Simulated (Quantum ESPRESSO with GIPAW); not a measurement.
## Solid-state NMR of C2H3N by GIPAW

Wanted: NMR shieldings for each site of C2H3N.

Calculated with Quantum ESPRESSO with GIPAW 8.0dev (patched build); DFT, PBEsol, plane-wave PAW (pslibrary 1.0.0 recipes), scalar-relativistic, GIPAW; a patched development version of the program.

**1. The starting structure**

It takes space group Cmc2_1 (No. 36, orthorhombic). The conventional cell has a = 6.187 Å, b = 5.282 Å, c = 7.887 Å, α = 90.00°, β = 90.00°, γ = 90.00°. Nearest to N lie 1 C at 1.17 Å. Nearest to C lie 1 N at 1.17 Å and 1 C at 1.44 Å. C has 3 H at 1.10 Å and 1 C at 1.44 Å nearest. H has 1 C at 1.10 Å nearest. Nearest to H lie 1 C at 1.10 Å. Farther neighbours and most contacts between anions are not listed.

The cell is an entry of the Crystallography Open Database; it need not be the form that is stable at ambient conditions.

This structure had its atoms relaxed beforehand (DFT, PBEsol, plane-wave PAW (pslibrary 1.0.0 recipes), Quantum ESPRESSO with GIPAW), starting from the database entry, since shieldings follow bond lengths closely.

**2. The SCF step**

GIPAW is a response on top of the ground state, so the wavefunctions come first. Their errors pass straight into the induced current, hence the tight threshold. No empty states are asked for: the response is solved without them. The mesh has a spacing of 0.40 Å⁻¹ at most. The PAW files were made with ld1.x from the pslibrary 1.0.0 recipes, with GIPAW reconstruction switched on.

Contents of scf.in:

```
&control
  calculation = 'scf'
  prefix = 'x'
  outdir = './tmp/'
  pseudo_dir = './'
/
&system
  ibrav = 0
  nat = 12
  ntyp = 3
  ecutwfc = 55
  ecutrho = 340
  nbnd = 16
/
&electrons
  conv_thr = 1.0d-10
  mixing_beta = 0.7
  electron_maxstep = 100
/
ATOMIC_SPECIES
  N 14.007 N.pbesol-n-kjpaw_psl.1.0.0-gipaw.UPF
  C 12.011 C.pbesol-n-kjpaw_psl.1.0.0-gipaw.UPF
  H 1.008 H.pbesol-kjpaw_psl.1.0.0-gipaw.UPF
CELL_PARAMETERS angstrom
  3.09350000 -2.64100000 0.00000000
  3.09350000 2.64100000 0.00000000
  0.00000000 0.00000000 7.88700000
ATOMIC_POSITIONS crystal
  N 0.56513924 0.43486076 0.59999887
  N 0.43486076 0.56513924 0.09999887
  C 0.72516217 0.27483783 0.49809608
  C 0.27483783 0.72516217 -0.00190392
  C 0.92393857 0.07606143 0.37306704
  C 0.07606143 0.92393857 0.87306704
  H 0.05290435 0.23639812 0.29196610
  H 0.94709565 0.76360188 0.79196610
  H 0.76360188 0.94709565 0.29196610
  H 0.23639812 0.05290435 0.79196610
  H 0.11046347 0.88953653 0.43600580
  H 0.88953653 0.11046347 0.93600580
K_POINTS automatic
  4 4 2 0 0 0
```

The run is started by

```
mpirun -np 4 pw.x -nk 4 -in scf.in > scf.out
```

The log of the run:

```text
[...]
as large as its charge; the limit is 4.5
     Functions over the limit replaced by smooth ones with the moment of the charge, as mend_augmentation asks: 2
     This moves results (see INPUT_PW). Waves and levels in the save fit builds from 8.0dev_s219 on
     using ibrav=0 with symmetry is DISCOURAGED, use correct ibrav instead

     bravais-lattice index     =            0
     lattice parameter (alat)  =       7.6865  a.u.
     unit-cell volume          =     869.6749 (a.u.)^3
     number of atoms/cell      =           12
     number of atomic types    =            3
     number of electrons       =        32.00
     number of Kohn-Sham states=           16
     kinetic-energy cutoff     =      55.0000  Ry
     charge density cutoff     =     340.0000  Ry
     scf convergence threshold =      1.0E-10
     mixing beta               =       0.7000
     number of iterations used =            8  plain     mixing
     Exchange-correlation= SLA-PW-PSX-PSC
                           (   1   4  10   8   0   0   0)
[...]
N                 5.00    14.00700     N ( 1.00)
     C                 4.00    12.01100     C ( 1.00)
     H                 1.00     1.00800     H ( 1.00)

      4 Sym. Ops. (no inversion) found ( 2 have fractional translation)
[...]
number of k points=    14
[...]
Dense  grid:    92161 G-vectors     FFT dimensions: (  45,  45,  90)

     Smooth grid:    47923 G-vectors     FFT dimensions: (  40,  40,  72)

     Check: negative core charge=   -0.000008

     Initial potential from superposition of free atoms

     starting charge      31.9998, renormalised to      32.0000
     Starting wfcs are   30 randomized atomic wfcs

     Self-consistent Calculation

     iteration #  1     ecut=    55.00 Ry     beta= 0.70
     Davidson diagonalization with overlap
     ethr =  1.00E-02,  avg # of iterations =  2.0

     total energy              =    -134.58313397 Ry
     estimated scf accuracy    <       1.32448238 Ry

     iteration #  2     ecut=    55.00 Ry     beta= 0.70
     Davidson diagonalization with overlap
     ethr =  4.14E-03,  avg # of iterations =  2.1

     total energy              =    -134.88463370 Ry
     estimated scf accuracy    <       0.32836126 Ry

     iteration #  3     ecut=    55.00 Ry     beta= 0.70
     Davidson diagonalization with overlap
     ethr =  1.03E-03,  avg # of iterations =  2.3

     total energy              =    -134.92735581 Ry
     estimated scf accuracy    <       0.01697131 Ry

[...]
total energy              =    -134.93864222 Ry
[...]
iteration # 14     ecut=    55.00 Ry     beta= 0.70
     Davidson diagonalization with overlap
     ethr =  3.58E-12,  avg # of iterations =  3.5

     total energy              =    -134.93864222 Ry
     estimated scf accuracy    <          3.5E-10 Ry

     iteration # 15     ecut=    55.00 Ry     beta= 0.70
     Davidson diagonalization with overlap
     ethr =  1.10E-12,  avg # of iterations =  2.9

     End of self-consistent calculation
     [one-electron energies left out]

!    total energy              =    -134.93864222 Ry
     total all-electron energy =      -528.683414 Ry
     estimated scf accuracy    <          2.0E-11 Ry

     The total energy is the sum of the following terms:
     one-electron contribution =     -53.00809865 Ry
     hartree contribution      =      36.64549874 Ry
     xc contribution           =     -33.30075360 Ry
     ewald contribution        =     -46.42805739 Ry
     one-center paw contrib.   =     -38.84723131 Ry

     convergence has been achieved in  15 iterations
[...]
JOB DONE.
```

It took 18 s on 4 MPI ranks of Arm Neoverse V1, shared host; peak memory 0.47 GiB; 71 s of CPU time.

It converged in 15 cycles to an estimated accuracy of 2e-11 Ry, on 14 irreducible k-points.

**3. Shieldings**

A uniform field breaks periodicity, so gipaw.x applies it as a wave of small q and takes the limit. It solves for the first-order states, builds the induced current and gets the field at each nucleus by Biot–Savart; the PAW spheres add what the smooth waves miss near the nuclei. pawproj makes the reconstruction use the PAW data sets' own projectors.

Contents of nmr.in:

```
&inputgipaw
  job = 'nmr'
  prefix = 'x'
  tmp_dir = './tmp/'
  restart_mode = 'from_scratch'
  verbosity = 'low'
  q_gipaw = 0.01
  spline_ps = .true.
  conv_threshold = 1.0d-11
  use_nmr_macroscopic_shape = .false.
  pawproj(1) = .true.
  pawproj(2) = .true.
  pawproj(3) = .true.
/
```

The run is started by

```
mpirun -np 4 gipaw.x -in nmr.in > nmr.out
```

The log of the run:

```text
[banner, memory and clock lines left out]
[a note of our patched build left out]

     Parallelizing q-star over 1 images

     IMPORTANT: XC functional enforced from input :
     Exchange-correlation= PBESOL
                           (   1   4  10   8   0   0   0)
     Any further DFT definition will be discarded
     Please, verify this is what you really want

     In N.pbesol-n-kjpaw_psl.1.0.0-gipaw.UPF the largest augmentation function (projectors 1 and 4, L = 1) is 9.4 times
     as large as its charge; the limit is 4.5
     Functions over the limit replaced by smooth ones with the moment of the charge, as in the saved run: 2

     Check: negative core charge=   -0.000008
[...]
projs nearly linearly dependent: l=0  n1,n2= 1, 2  s=  0.99970544
[...]
alpha_pv=     30.0403 eV

     spline_ps is .false., expect some extrapolation errors

     q-space interpolation up to    66.00 Rydberg

     GIPAW job: nmr
     NMR macroscopic correction: no
[...]
Computing the magnetic susceptibility     isolve=0    ethr=  0.1000E-10
     Starting from scratch
     k-point #    1 of    14      pool #  1    cpu time:       0.6
[...]
End of magnetic susceptibility calculation

     f-sum rule (1st term):
           -31.4192          0.0000          0.0000
             0.0000        -31.3983          0.0000
             0.0000          0.0000        -31.4014

     f-sum rule (2nd term):
            -0.3260         -0.0000          0.0000
            -0.0000         -0.3477          0.0000
             0.0000          0.0000         -0.3458

     f-sum rule (should be   -31.7458):
           -31.7452          0.0000          0.0000
             0.0000        -31.7460          0.0000
             0.0000          0.0000        -31.7472

[... susceptibilities left out ...]
     Contributions to the NMR chemical shifts: -------------------------------

     Macroscopic shape contribution in ppm:                    0.00
             0.0000          0.0000          0.0000
             0.0000          0.0000          0.0000
             0.0000          0.0000          0.0000

     Core contribution in ppm:

     Atom  1  N   pos: (  0.760539 -0.084589  1.163413)  core sigma:         235.22
     Atom  2  N   pos: (  0.760539  0.084589  0.193900)  core sigma:         235.22
     Atom  3  C   pos: (  0.760539 -0.292392  0.965821)  core sigma:         199.99
     Atom  4  C   pos: (  0.760539  0.292392 -0.003692)  core sigma:         199.99
     Atom  5  C   pos: (  0.760539 -0.550520  0.723386)  core sigma:         199.99
     Atom  6  C   pos: (  0.760539  0.550520  1.692899)  core sigma:         199.99
     Atom  7  H   pos: (  0.220026  0.119141  0.566130)  core sigma:           0.00
     Atom  8  H   pos: (  1.301053 -0.119141  1.535642)  core sigma:           0.00
     Atom  9  H   pos: (  1.301053  0.119141  0.566130)  core sigma:           0.00
     Atom 10  H   pos: (  0.220026 -0.119141  1.535642)  core sigma:           0.00
     Atom 11  H   pos: (  0.760539  0.505846  0.845426)  core sigma:           0.00
     Atom 12  H   pos: (  0.760539 -0.505846  1.814939)  core sigma:           0.00

     Bare contribution in ppm:

     Atom  1  N   pos: (  0.760539 -0.084589  1.163413)  bare sigma:         -49.95
[...]
Atom  2  N   pos: (  0.760539  0.084589  0.193900)  bare sigma:         -49.95
[...]
Atom  3  C   pos: (  0.760539 -0.292392  0.965821)  bare sigma:         -54.89
[...]
Atom  4  C   pos: (  0.760539  0.292392 -0.003692)  bare sigma:         -54.89
[...]
Atom  5  C   pos: (  0.760539 -0.550520  0.723386)  bare sigma:          10.44
[...]
Atom  6  C   pos: (  0.760539  0.550520  1.692899)  bare sigma:          10.44
[...]
Atom  7  H   pos: (  0.220026  0.119141  0.566130)  bare sigma:          20.54
[...]
Atom  8  H   pos: (  1.301053 -0.119141  1.535642)  bare sigma:          20.54
[...]
Atom  9  H   pos: (  1.301053  0.119141  0.566130)  bare sigma:          20.54
[...]
Atom 10  H   pos: (  0.220026 -0.119141  1.535642)  bare sigma:          20.54
[...]
Atom 11  H   pos: (  0.760539  0.505846  0.845426)  bare sigma:          20.57
[...]
Atom 12  H   pos: (  0.760539 -0.505846  1.814939)  bare sigma:          20.57
[...]
Diamagnetic contribution in ppm:

     Atom  1  N   pos: (  0.760539 -0.084589  1.163413)  dia sigma:           5.83
[...]
Atom  2  N   pos: (  0.760539  0.084589  0.193900)  dia sigma:           5.83
[...]
Atom  3  C   pos: (  0.760539 -0.292392  0.965821)  dia sigma:           4.75
[...]
Atom  4  C   pos: (  0.760539  0.292392 -0.003692)  dia sigma:           4.75
[...]
Atom  5  C   pos: (  0.760539 -0.550520  0.723386)  dia sigma:           4.83
[...]
Atom  6  C   pos: (  0.760539  0.550520  1.692899)  dia sigma:           4.83
[...]
Atom  7  H   pos: (  0.220026  0.119141  0.566130)  dia sigma:           1.06
[...]
Atom  3  C   pos: (  0.760539 -0.292392  0.965821)  para sigma:         -87.71
[...]
Atom  4  C   pos: (  0.760539  0.292392 -0.003692)  para sigma:         -87.71
[...]
Atom  5  C   pos: (  0.760539 -0.550520  0.723386)  para sigma:         -24.81
[...]
Atom  6  C   pos: (  0.760539  0.550520  1.692899)  para sigma:         -24.81
[...]
Atom  7  H   pos: (  0.220026  0.119141  0.566130)  para sigma:           0.00
[...]
Atom  8  H   pos: (  1.301053 -0.119141  1.535642)  para sigma:           0.00
[...]
Atom  9  H   pos: (  1.301053  0.119141  0.566130)  para sigma:           0.00
[...]
Atom 10  H   pos: (  0.220026 -0.119141  1.535642)  para sigma:           0.00
[...]
Atom 11  H   pos: (  0.760539  0.505846  0.845426)  para sigma:           0.00
[...]
Atom 12  H   pos: (  0.760539 -0.505846  1.814939)  para sigma:           0.00
[...]
Paramagnetic US occ-occ contribution in ppm:

     Atom  1  N   pos: (  0.760539 -0.084589  1.163413)  para_oo sigma:          -1.93
[...]
Atom  2  N   pos: (  0.760539  0.084589  0.193900)  para_oo sigma:          -1.93
[...]
Atom  3  C   pos: (  0.760539 -0.292392  0.965821)  para_oo sigma:          -1.07
[...]
Atom  4  C   pos: (  0.760539  0.292392 -0.003692)  para_oo sigma:          -1.07
[...]
Atom  5  C   pos: (  0.760539 -0.550520  0.723386)  para_oo sigma:          -0.26
[...]
Atom  6  C   pos: (  0.760539  0.550520  1.692899)  para_oo sigma:          -0.26
[...]
Atom  7  H   pos: (  0.220026  0.119141  0.566130)  para_oo sigma:           0.00
[...]
Atom  8  H   pos: (  1.301053 -0.119141  1.535642)  para_oo sigma:           0.00
[...]
Atom  9  H   pos: (  1.301053  0.119141  0.566130)  para_oo sigma:           0.00
[...]
Atom 10  H   pos: (  0.220026 -0.119141  1.535642)  para_oo sigma:           0.00
[...]
Atom 11  H   pos: (  0.760539  0.505846  0.845426)  para_oo sigma:           0.00
[...]
Atom 12  H   pos: (  0.760539 -0.505846  1.814939)  para_oo sigma:           0.00
[...]
Paramagnetic US L_R Q_R contribution in ppm:

     Atom  1  N   pos: (  0.760539 -0.084589  1.163413)  para_lq sigma:         -54.12
[...]
Atom  2  N   pos: (  0.760539  0.084589  0.193900)  para_lq sigma:         -54.12
[...]
Atom  3  C   pos: (  0.760539 -0.292392  0.965821)  para_lq sigma:         -25.96
[...]
Atom  4  C   pos: (  0.760539  0.292392 -0.003692)  para_lq sigma:         -25.96
[...]
Atom  5  C   pos: (  0.760539 -0.550520  0.723386)  para_lq sigma:         -24.94
[...]
Atom  6  C   pos: (  0.760539  0.550520  1.692899)  para_lq sigma:         -24.94
[...]
Atom  7  H   pos: (  0.220026  0.119141  0.566130)  para_lq sigma:           0.00
[...]
Atom  8  H   pos: (  1.301053 -0.119141  1.535642)  para_lq sigma:           0.00
[...]
Atom  9  H   pos: (  1.301053  0.119141  0.566130)  para_lq sigma:           0.00
[...]
Atom 10  H   pos: (  0.220026 -0.119141  1.535642)  para_lq sigma:           0.00
[...]
Atom 11  H   pos: (  0.760539  0.505846  0.845426)  para_lq sigma:           0.00
[...]
Atom 12  H   pos: (  0.760539 -0.505846  1.814939)  para_lq sigma:           0.00
[...]
Total NMR chemical shifts in ppm: ---------------------------------------
     (adopting the Simpson convention for anisotropy and asymmetry)-----------

     Atom  1  N   pos: (  0.760539 -0.084589  1.163413)  Total sigma:         -29.16
          -188.6173          0.0000         -0.0000
            -0.0000         63.6657        238.6286
             0.0000        237.2481         37.4602

     N       1    anisotropy:    477.04    eta:    0.0028
[...]
Atom  2  N   pos: (  0.760539  0.084589  0.193900)  Total sigma:         -29.16
[... its tensor is left out ...]
     Atom  3  C   pos: (  0.760539 -0.292392  0.965821)  Total sigma:          35.11
           -81.7986         -0.0000         -0.0000
            -0.0000        102.6167        174.2627
            -0.0000        176.3535         84.5004

     C       3    anisotropy:    350.99    eta:    0.0008
[...]
Atom  4  C   pos: (  0.760539  0.292392 -0.003692)  Total sigma:          35.11
[... its tensor is left out ...]
     Atom  5  C   pos: (  0.760539 -0.550520  0.723386)  Total sigma:         165.25
           157.1404          0.0000         -0.0000
             0.0000        170.3345         11.1262
            -0.0000         11.9794        168.2650

     C       5    anisotropy:     23.48    eta:    0.0358
[...]
Atom  6  C   pos: (  0.760539  0.550520  1.692899)  Total sigma:         165.25
[... its tensor is left out ...]
     Atom  7  H   pos: (  0.220026  0.119141  0.566130)  Total sigma:          21.59
            23.9066          0.2913         -4.2300
            -0.2675         18.4728          1.4307
            -5.0334          2.2043         22.3991

     H       7    anisotropy:      9.60    eta:    0.4323
[...]
Atom  8  H   pos: (  1.301053 -0.119141  1.535642)  Total sigma:          21.59
[... its tensor is left out ...]
     Atom  9  H   pos: (  1.301053  0.119141  0.566130)  Total sigma:          21.59
[... its tensor is left out ...]
     Atom 10  H   pos: (  0.220026 -0.119141  1.535642)  Total sigma:          21.59
[... its tensor is left out ...]
     Atom 11  H   pos: (  0.760539  0.505846  0.845426)  Total sigma:          21.63
            18.6243         -0.0000          0.0000
             0.0000         26.7354         -3.4843
            -0.0000         -0.4456         19.5333

     H      11    anisotropy:      8.41    eta:    0.0727
[...]
Atom 12  H   pos: (  0.760539 -0.505846  1.814939)  Total sigma:          21.63
[... its tensor is left out ...]
```

The job ended after 2.3 min (4 MPI ranks; peak memory 0.35 GiB; 9.1 min of CPU time).

(Continued in part 2 of 2.)

[Banner, clock, file and message-heading lines were taken out of the pw.x and gipaw.x logs.]

[Logs are printed without paths, hosts, clocks, repeated set-up lines and the standing remarks that a program may print on its own settings, such as how far it seeks lower states.]

[Hosts, paths, dates, database ids (printed as entryN), source tags and the programs' standing remarks are cut or masked in the printed files.]

[Where no reference line passes its bar on scatter, no shift is given, so a measured shift of this compound may stand uncompared.]
